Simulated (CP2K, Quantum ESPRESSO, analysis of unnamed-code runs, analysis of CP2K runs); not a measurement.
# H_i (8-fold void) in KF (Fm-3m): levels and formation energies (CP2K)

Question: at which Fermi levels does H_i (8-fold void) in KF (Fm-3m) change its charge? Model: a cell of 64 host atoms with 1 H put in.

Program: CP2K 2026.2. Level of theory: CP2K Gaussian and plane waves DFT, PBEsol, SR-DZVP basis, GTH potentials; charged supercells in a uniform background, point-charge correction with alignment at far sites; the defect is named by its starting site, which the atom put in leaves on relaxing, at some charges or all; energies and band edges count from a defect-free reference that was run again at each level. Results are calculated unless marked as measured.

## (1) Starting point

The cell holds 65 atoms: 32 K, 32 F and 1 H. Cell: a = 10.618 Å, b = 10.618 Å, c = 10.618 Å, α = 90.0°, β = 90.0°, γ = 90.0°. It derives from KF (space group Fm-3m). Nearest the centre at fractional (0.626, 0.626, 0.124): H65 at 0.00 Å, K49 at 2.30 Å, K50 at 2.31 Å, F56 at 2.31 Å, F55 at 2.31 Å, F54 at 2.31 Å, K52 at 2.31 Å, K51 at 2.32 Å.

The host's dielectric constants go in as inputs: 2.02 for the electrons alone, 6.24 with the ions, from a response run on this crystal (DFPT, PBEsol, Quantum ESPRESSO) at that run's own cell.

The cell's shortest repeat is 10.6 Å.

The lattice is that of the generated start and is not relaxed at this level, so the cell is under some stress. The defect cells started from host positions that belonged to a slightly different cell and were relaxed from there (far atoms can keep part of that offset, which is not corrected); the defect-free reference was therefore run again, with its atoms relaxed in this cell from the symmetric sites after random displacements of about 0.02 Å, and all energies, band edges, site potentials and the largest displacements by state count from it. The distances above are those of the first positions.

## (2) Band edges

Levels are counted from the valence top, which comes from the defect-free supercell, zone centre alone; the energy of the host comes from the defect-free supercell at the defects' own k-points, so that the host's part of the sampling error cancels.

The reference run again (same program, basis, grids and k-point as the defect cells; input and log not shown here) gives a total energy of -45692.276 eV, 0.219 eV below the mismatched cell, a highest filled level at 0.474 eV and a lowest empty one at 6.669 eV on its own zero.

The gap at this level is 6.20 eV.

Test of the sampling: at the zone centre alone the host's energy lies 6 meV an atom above its value on a dense mesh of the primitive cell, both taken in plane waves, close enough for the relaxations.

## (3) Relaxing each charge state

Each state starts from the atoms near the defect displaced at random, so that no symmetry of the ideal site is imposed. An odd electron count needs spin polarisation, and the total moment is held fixed to keep the state apart from its neighbours in spin. Charge −1 is shown in full.

defect.inp

```
&GLOBAL
  PROJECT defect
  RUN_TYPE GEO_OPT
  PRINT_LEVEL LOW
&END GLOBAL
&FORCE_EVAL
  METHOD QS
  &DFT
    BASIS_SET_FILE_NAME BASIS_MOLOPT
    POTENTIAL_FILE_NAME GTH_POTENTIALS
    CHARGE -1
    &MGRID
      CUTOFF 500
      REL_CUTOFF 45
      NGRIDS 5
    &END MGRID
    &QS
      METHOD GPW
      EPS_DEFAULT 1.0E-10
      EXTRAPOLATION USE_PREV_P
    &END QS
    &SCF
      SCF_GUESS ATOMIC
      EPS_SCF 1.0E-5
      MAX_SCF 150
      ADDED_MOS 16
      CHOLESKY OFF
      EPS_EIGVAL 1.0E-7
      &DIAGONALIZATION ON
        ALGORITHM STANDARD
      &END DIAGONALIZATION
      &MIXING ON
        METHOD BROYDEN_MIXING
        ALPHA 0.4
        BETA 1.5
        NBUFFER 8
      &END MIXING
      &SMEAR ON
        METHOD FERMI_DIRAC
        ELECTRONIC_TEMPERATURE [K] 116.045
      &END SMEAR
    &END SCF
    &XC
      &XC_FUNCTIONAL
        &GGA_X_PBE_SOL
        &END GGA_X_PBE_SOL
        &GGA_C_PBE_SOL
        &END GGA_C_PBE_SOL
      &END XC_FUNCTIONAL
    &END XC
    &PRINT
      &KPOINTS ON
      &END KPOINTS
      &MULLIKEN ON
        &EACH
          QS_SCF 0
          GEO_OPT 0
          CELL_OPT 0
          MD 0
        &END EACH
        ADD_LAST NUMERIC
      &END MULLIKEN
      &MO ON
        ENERGIES T
        OCCUPATION_NUMBERS T
        &EACH
          QS_SCF 0
          GEO_OPT 0
          CELL_OPT 0
          MD 0
        &END EACH
        ADD_LAST NUMERIC
      &END MO
      &E_DENSITY_CUBE ON
        STRIDE 2 2 2
        &EACH
          QS_SCF 0
          GEO_OPT 0
          CELL_OPT 0
          MD 0
        &END EACH
        ADD_LAST NUMERIC
      &END E_DENSITY_CUBE
      &V_HARTREE_CUBE ON
        STRIDE 2 2 2
        &EACH
          QS_SCF 0
          GEO_OPT 0
          CELL_OPT 0
          MD 0
        &END EACH
        ADD_LAST NUMERIC
      &END V_HARTREE_CUBE
    &END PRINT
  &END DFT
  &SUBSYS
    &CELL
      A 10.6176536000 0.0000000000 0.0000000000
      B 0.0000000000 10.6176536000 0.0000000000
      C 0.0000000000 0.0000000000 10.6176536000
      PERIODIC XYZ
    &END CELL
    &COORD
      K   -0.0265116500 -0.0195521344 -0.0282979469
      K   -0.0222366500 2.6502338656 2.6371000531
      K   2.6416963500 -0.0246201344 2.6641280531
      K   2.6603313500 2.6501938656 -0.0237939469
      F   -0.0294146500 -0.0270231344 2.6510840531
      F   0.0041073500 2.6736818656 -0.0516639469
      F   2.6395263500 -0.0270191344 -0.0172549469
      F   2.6396633500 2.6410448656 2.6504770531
      K   -0.0232996500 -0.0152561344 5.3230810531
      K   -0.0072416500 2.6496728656 7.9750660531
      K   2.6483623500 -0.0394691344 7.9964960531
      K   2.6545003500 2.6503548656 5.3180980531
      F   -0.0297666500 -0.0259021344 7.9905420531
      F   0.0017633500 2.6744968656 5.2898860531
      F   2.6386123500 -0.0268291344 5.3882820531
      F   2.6724753500 2.6111918656 7.9615970531
      K   -0.0639722603 5.3427829285 -0.0238435538
      K   -0.0236325882 8.0271887099 2.6268690194
      K   2.6590353120 5.3445777412 2.6900765943
      K   2.6729059030 7.9763760022 -0.0746410640
      F   -0.0014601253 5.2903528678 2.6870571677
      F   -0.0435060851 7.9520119913 -0.0484607650
      F   2.6616594313 5.3313773901 0.0213351138
      F   2.6208070850 7.9637886807 2.6948155788
      K   -0.0198006500 5.3221868656 5.3227860531
      K   -0.0131006500 7.9815158656 7.9697600531
      K   2.6579663500 5.3011538656 7.9909200531
      K   2.6541533500 7.9824718656 5.3171110531
      F   0.0001223500 5.3377708656 8.0177340531
      F   -0.0290066500 7.9800898656 5.3197690531
      F   2.6393783500 5.3111928656 5.3210800531
      F   2.6742213500 7.9468708656 7.9585520531
      K   5.2819994181 0.0146263149 -0.0474295332
      K   5.3589948503 2.6352772181 2.6464354938
      K   7.9482260544 0.0097909823 2.6713489898
      K   7.9669220324 2.6168842454 -0.0426762895
      F   5.2841868338 0.0171579951 2.6610488862
      F   5.3417322279 2.6224538888 0.0186668862
      F   7.9629154164 0.0214779291 -0.0190153438
      F   7.9465252226 2.6019614148 2.6460073445
      K   5.3110903500 -0.0026451344 5.3081900531
      K   5.3220263500 2.6513038656 7.9865880531
      K   7.9797063500 -0.0299211344 7.9861850531
      K   7.9843153500 2.6508978656 5.3178430531
      F   5.3085293500 -0.0264721344 7.9231440531
      F   5.3088433500 2.7115808656 5.3207580531
      F   7.9767643500 -0.0258211344 5.3209000531
      F   7.9775323500 2.6418298656 7.9905470531
      K   5.3042858108 5.2789344501 -0.0345508548
      K   5.2946587586 7.9798147867 2.6900559684
      K   7.9975549206 5.3385104328 2.6908045122
      K   8.0242739172 7.9840453598 -0.0502503191
      F   5.3328257572 5.3336477850 2.6883314732
      F   5.3444591379 7.9669629047 0.0119367851
      F   7.9333455803 5.3247546244 -0.0395818314
      F   7.9645126786 8.0277198435 2.6488787541
      K   5.3316301060 5.3619656352 5.2824470667
      K   5.2979994877 8.0211736192 7.9501490590
      K   8.0023869985 5.3619688154 7.9878097616
      K   7.9520281124 8.0220234044 5.3283764332
      F   5.3051242097 5.2613000193 7.9987977240
      F   5.3358764903 8.0115224622 5.2376179467
      F   7.9947286970 5.3543632788 5.3051566082
      F   8.0208632350 7.9964288290 7.9767144799
      H   6.6890765531 6.6711798184 1.3041327265
    &END COORD
    &KIND K
      BASIS_SET DZVP-MOLOPT-SR-GTH-q9
      POTENTIAL GTH-PBE-q9
    &END KIND
    &KIND F
      BASIS_SET DZVP-MOLOPT-SR-GTH-q7
      POTENTIAL GTH-PBE-q7
    &END KIND
    &KIND H
      BASIS_SET DZVP-MOLOPT-SR-GTH-q1
      POTENTIAL GTH-PBE-q1
    &END KIND
    &PRINT
      &ATOMIC_COORDINATES ON
      &END ATOMIC_COORDINATES
      &CELL ON
      &END CELL
    &END PRINT
  &END SUBSYS
  &PRINT
    &FORCES ON
    &END FORCES
  &END PRINT
&END FORCE_EVAL
&MOTION
  &GEO_OPT
    OPTIMIZER BFGS
    MAX_ITER 80
    MAX_FORCE [eV*angstrom^-1] 0.04
    RMS_FORCE [eV*angstrom^-1] 0.04
    MAX_DR 5.0E-2
    RMS_DR 3.0E-2
  &END GEO_OPT
  &PRINT
    &TRAJECTORY ON
    &END TRAJECTORY
    &CELL ON
    &END CELL
    &FORCES ON
    &END FORCES
    &RESTART OFF
    &END RESTART
    &RESTART_HISTORY OFF
    &END RESTART_HISTORY
  &END PRINT
&END MOTION
```

Started as:

```sh
$ OMP_NUM_THREADS=1 cp2k.psmp -i defect.inp -o defect.out
```

Numbers of over 12 decimals in the logs are rounded to 6 here.

The log of the run:

```text
CP2K| version string:                                       CP2K version 2026.2
 CP2K| Input file name                                                defect.inp

[...]
GLOBAL| Basis set file name                                        BASIS_MOLOPT
 GLOBAL| Potential file name                                      GTH_POTENTIALS
[...]
GLOBAL| Project name                                                     defect
 GLOBAL| Run type                                                        GEO_OPT
[...]
GLOBAL| Total number of message passing processes                             1
 GLOBAL| Number of threads for this process                                    1
[...]
CELL| Volume [angstrom^3]:                                          1196.976591
 CELL| Vector a [angstrom]:      10.618     0.000     0.000   |a| =    10.617654
 CELL| Vector b [angstrom]:       0.000    10.618     0.000   |b| =    10.617654
 CELL| Vector c [angstrom]:       0.000     0.000    10.618   |c| =    10.617654
 CELL| Angle (b,c), alpha [degree]:                                    90.000000
 CELL| Angle (a,c), beta  [degree]:                                    90.000000
 CELL| Angle (a,b), gamma [degree]:                                    90.000000
 CELL| Numerically orthorhombic:                                             YES
 CELL| Periodicity                                                           XYZ

[...]
TOTAL NUMBERS AND MAXIMUM NUMBERS

  Total number of            - Atomic kinds:                                   3
                             - Atoms:                                         65
[...]
Electronic entropic energy:                                  -0.000000
  Fermi energy:                                                 0.235924

  Total energy:                                             -1679.466230
  Total energy (extrapolated to T->0):                      -1679.466230

 MO| EIGENVALUES AND OCCUPATION NUMBERS
 MO|
 MO|  Index      Eigenvalue [a.u.]        Eigenvalue [eV]             Occupation
 [... lower levels ...]
 MO|    248               0.026328               0.716433               2.000000
 MO|    249               0.026505               0.721251               2.000000
 MO|    250               0.026592               0.723618               2.000000
[...]
MO|    272               0.348787               9.490983               0.000000
 MO|    273               0.349681               9.515317               0.000000
 MO| Sum:                                                             514.000000
 MO| E(Fermi):            0.235924 a.u.          6.419815 eV
 MO| Band gap:            0.077586 a.u.          2.111228 eV

 The electron density is written in Cube    file format to the file:

 defect-ELECTRON_DENSITY-1_14.cube

 !-----------------------------------------------------------------------------!
                     Mulliken Population Analysis

 #  Atom  Element  Kind  Atomic population                           Net charge
       1     K        1          8.306858                              0.693142
       2     K        1          8.307262                              0.692738
       3     K        1          8.311508                              0.688492
[...]
64     F        2          7.691918                             -0.691918
      65     H        3          0.983703                              0.016297
 # Total charge                            514.000000                 -1.000000

 !-----------------------------------------------------------------------------!

 ENERGY| Total FORCE_EVAL ( QS ) energy [hartree]          -1679.466230
```

Wall time 35 min (1 thread of Arm Neoverse V1, shared host); peak memory 2.2 GiB.

The trajectory file begins after the first move, so step 0 below is not the start; the moves count from the displaced start. The last entry is the final structure solved once more.

Step by step:

```csv
step,energy less that of the first step (eV)
0,0.0000
1,-0.2918
2,-0.4110
3,-0.4407
4,-0.4672
5,-0.4755
6,-0.4810
7,-0.4929
8,-0.4940
9,-0.4999
10,-0.4921
11,-0.5051
12,-0.5041
13,-0.5062
14,-0.5065
```

The atoms that moved most (Å, the mean shift of all atoms taken out):

| atom | dx | dy | dz | length |
| --- | --- | --- | --- | --- |
| F54 | -0.258 | 0.217 | -0.232 | 0.409 |
| F55 | 0.249 | -0.237 | -0.179 | 0.387 |
| F53 | -0.215 | -0.211 | 0.217 | 0.371 |
| F56 | 0.218 | 0.157 | 0.227 | 0.351 |
| F62 | -0.063 | -0.012 | 0.104 | 0.122 |
| F5 | 0.064 | 0.070 | 0.031 | 0.100 |
| K20 | -0.041 | -0.013 | 0.087 | 0.097 |
| K17 | 0.089 | -0.022 | 0.021 | 0.094 |

Neighbours of H65 at the end:

```
atom  distance (Å)
 K49         2.287
 K52         2.288
 K51         2.289
 K50         2.294
 F53         2.667
 F56         2.675
 F54         2.679
 F55         2.681
```

Energies on the run's own zero. States near gap, by row:

```
spin  k  band  energy (eV)  filled by count
both  0   253       0.7439                1
both  0   254       0.7992                1
both  0   255       0.8012                1
both  0   256       0.8051                1
both  0   257         4.62                1
both  0   258        6.732                0
both  0   259        8.323                0
both  0   260         8.33                0
both  0   261        8.342                0
```

The states that were run, at the zone centre alone, on 1 thread of Arm Neoverse V1, shared host:

```csv
charge,moment (μB),outcome,structures computed,largest displacement of a host atom from its site (Å),lowest empty less highest filled level (eV),time
−1,0,converged,15,0.38,2.11,35 min
0,1,not converged,-,-,-,51 min
+1,0,converged,56,0.73,6.01,2.4 h
```

Against the host's sites the lattice moves most at charge +1 (0.73 Å); the smallest move among the states is 0.38 Å.

At charge +1 the atom put in ends 1.22 Å from where it was put, so the defect's name tells the start alone.

## (4) Corrections and levels

A charged cell interacts with its images and the background. The point-charge term, screened by the static dielectric constant, takes that out, and the potential far from the defect is aligned with the host's. Chemical potentials: F (F2 molecule), H (H2 molecule) and K (bcc), run alike.

By state, in eV; the first energy still holds the atoms taken out or put in:

```csv
charge,moment (μB),"energy over the host, electrons at the valence top",point-charge term,potential shift at far sites,its spread,correction
−1,0,-8.801,0.308,-0.011,0.043,0.320
+1,0,-18.275,0.308,-0.013,0.057,0.295
```

Potentials at atomic sites for charge −1, some of the atoms; distances and the model charge refer to the site on which the defect was built:

```
atom  distance from that site (Å)  potential less the host's (eV)  point-charge model (eV)
 K52                        2.274                           0.436                    0.418
 F56                        2.676                           0.399                    0.273
 F21                        4.404                          -0.087                   -0.011
 K20                        4.417                           0.091                   -0.011
 K36                        4.438                           0.085                   -0.013
 F38                        4.476                          -0.117                   -0.015
  K2                        5.767                          -0.201                   -0.104
 F29                        5.780                          -0.099                   -0.104
 F30                        5.790                          -0.077                   -0.105
 F45                        5.821                          -0.089                   -0.106
 K12                        6.890                          -0.181                   -0.151
```

Over the charge states the far sites scatter by a standard deviation of up to 0.06 eV about the model once its mean shift is taken off, which is the uncertainty of the alignment.

Limit set by the element alone; other compounds of these elements are not counted. Chemical potentials from the elements' reference states: F 0.00 eV, K -5.46 eV, H 0.00 eV. Formation energy by charge state (F-rich; gap 6.20 eV):

| charge | at valence top (eV) | at conduction bottom (eV) | correction included (eV) |
| --- | --- | --- | --- |
| +1 | -2.45 | 3.74 | 0.29 |
| −1 | 7.04 | 0.85 | 0.32 |

| Fermi level (eV) | lowest formation energy (eV) |
| --- | --- |
| 0.00 | -2.45 |
| 0.56 | -1.89 |
| 1.13 | -1.33 |
| 1.69 | -0.77 |
| 2.25 | -0.20 |
| 2.81 | 0.36 |
| 3.38 | 0.93 |
| 3.94 | 1.49 |
| 4.51 | 2.05 |
| 5.07 | 1.97 |
| 5.63 | 1.41 |
| 6.20 | 0.85 |

Limit set by the element alone; other compounds of these elements are not counted. Chemical potentials from the elements' reference states: K 0.00 eV, F -5.46 eV, H 0.00 eV. Formation energy by charge state (K-rich; gap 6.20 eV):

```csv
charge,at valence top (eV),at conduction bottom (eV),correction included (eV)
+1,-2.45,3.74,0.29
−1,7.04,0.85,0.32
```

```json
{"Fermi level (eV)": "0.00", "lowest formation energy (eV)": "-2.45"}
{"Fermi level (eV)": "0.56", "lowest formation energy (eV)": "-1.89"}
{"Fermi level (eV)": "1.13", "lowest formation energy (eV)": "-1.33"}
{"Fermi level (eV)": "1.69", "lowest formation energy (eV)": "-0.77"}
{"Fermi level (eV)": "2.25", "lowest formation energy (eV)": "-0.20"}
{"Fermi level (eV)": "2.81", "lowest formation energy (eV)": "0.36"}
{"Fermi level (eV)": "3.38", "lowest formation energy (eV)": "0.93"}
{"Fermi level (eV)": "3.94", "lowest formation energy (eV)": "1.49"}
{"Fermi level (eV)": "4.51", "lowest formation energy (eV)": "2.05"}
{"Fermi level (eV)": "5.07", "lowest formation energy (eV)": "1.97"}
{"Fermi level (eV)": "5.63", "lowest formation energy (eV)": "1.41"}
{"Fermi level (eV)": "6.20", "lowest formation energy (eV)": "0.85"}
```

So at this level: (+1/−1) at 4.75 eV (4.74 without the correction), in a gap of 6.20 eV. Charge 0 was not obtained, so a level that spans it is only the mean of those that it hides. At the zone centre alone a defect band is sampled at one point, which in cells of this size can move these levels by tenths of an eV or more.

Charge transition levels, in eV, zero at the valence-band top of the host:

|  | conduction bottom | valence top |
| --- | --- | --- |
| H_i (8-fold void) | 6.20 | 0.00 |

```csv
,level,energy (eV)
H_i (8-fold void),(+1/−1),4.75
```

## (5) Results

```json
{"gap of the host (CP2K, PBEsol)": "6.20 eV", "level (plus 1/minus 1), CP2K, PBEsol, SR-DZVP, Γ": "4.75 eV above the valence top"}
```

At the level trusted most (CP2K, PBEsol, SR-DZVP, Γ) the charge changes at 4.75 eV (+1/−1) above the valence top, in a gap of 6.20 eV. Charge 0 was not obtained at that level, so a level that spans it is only the mean of the two that it hides, and no sign that this charge is unstable. Of the charges placed (−1 and +1), the lowest changes at 4.75 eV (+1/−1) above the valence top, in a gap of 6.20 eV. Run too, but set aside: CP2K, HSE06, UZH-DZVP, ADMM, Γ (with potassium this set-up gives total energies about 60 eV a K atom above the first level, unlike all other elements run alike, and the cause was not found). CP2K warns that the screened exchange reaches further than half the cell and that total energies may suffer; neither this nor the small auxiliary basis was tested against a larger cell or plane waves, so the hybrid's gap and levels are rough. Not obtained: charge 0 with moment 1 μB (not converged). The formation energy turns negative for some Fermi levels (F-rich), which would push the Fermi level away from there. The formation energy turns negative for some Fermi levels (K-rich), which would push the Fermi level away from there. Only the charges −1 and +1 were placed; others may be stable too. Keep in mind: sampling at the zone centre alone can move energies of charged and open-shell states by tenths of an eV or more in cells of this size; PBEsol makes the gap too small and tends to spread out bound carriers; where a gas molecule sets a chemical potential or the host's formation energy, its binding is uncorrected.

[Logs are printed without paths, hosts, clocks, repeated set-up lines and the standing remarks that a program may print on its own settings, such as how far it seeks lower states.]

[Hosts, paths, dates, database ids (printed as entryN), source tags and the programs' standing remarks are cut or masked in the printed files.]

[For some hosts the program warned that the k-mesh of the response run may be too coarse for force constants and the static dielectric constant; such warnings are not shown here.]

[Charge tables in the logs are Mulliken or Hirshfeld populations, whose sizes and signs can differ; where basis functions stand at a vacancy, SIESTA counts their charge against the missing atom's valence.]

[In relaxation paths of CP2K, step 0 can be the structure after the first move, since the trajectory file begins there, and the last row can be the final structure solved once more.]

[This study's Quantum ESPRESSO runs used version 7.5.]
